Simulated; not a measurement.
Computed results, one entry a study.

```json
{"subject": "Polarisability and absorbance of two-dimensional NiTe2 (model structure)", "lattice_ang": [[3.7415, 0.0, -0.0], [-1.8708, 3.2403, 0.0], [0.0, 0.0, 17.8]], "atoms": [["Te", 0.0, 0.0, 0.5786], ["Te", 0.6667, 0.3333, 0.4214], ["Ni", 0.3333, 0.6667, 0.5]], "method": "DFT, PBE, plane-wave PAW, default files, scalar-relativistic, independent-particle optical response without local fields (and 2 further levels or steps)", "program": "unnamed code", "settings_of_one_run": "response mesh 21×21×1, line width 0.05 eV, carrier damping 0.03 eV, cutoff 420 eV, Fermi-Dirac occupations, smearing width 0.1 eV, geometry relaxed", "cost": "3 runs, 85 s in all on 4 threads of Intel Xeon 6975P-C (Granite Rapids), shared host (the runs of this entry)", "notes": "Values taken over the cell’s volume include its vacuum. The program’s warnings: optics band completion and optics on partly filled bands. The Fermi-Dirac width of 0.1 eV acts as an electron temperature of 1200 K in the carriers’ term. The carriers’ damping of 0.03 eV is typed, not computed; it shapes the response at the lowest energies. The run has no spin polarisation. A start with parallel moments lost them; other magnetic orders weren’t tried. Spin-orbit coupling is left out although heavy atoms are present.", "results": {"gap_on_the_path": "0 eV", "strongest_absorbance_peak": "4.81 eV", "peak_absorbance": "19.2 %"}}
```

[Logs are printed without paths, hosts, clocks, repeated set-up lines and the standing remarks that a program may print on its own settings, such as how far it seeks lower states.]

[Hosts, paths, dates, database ids (printed as entryN), source tags and the programs' standing remarks are cut or masked in the printed files.]
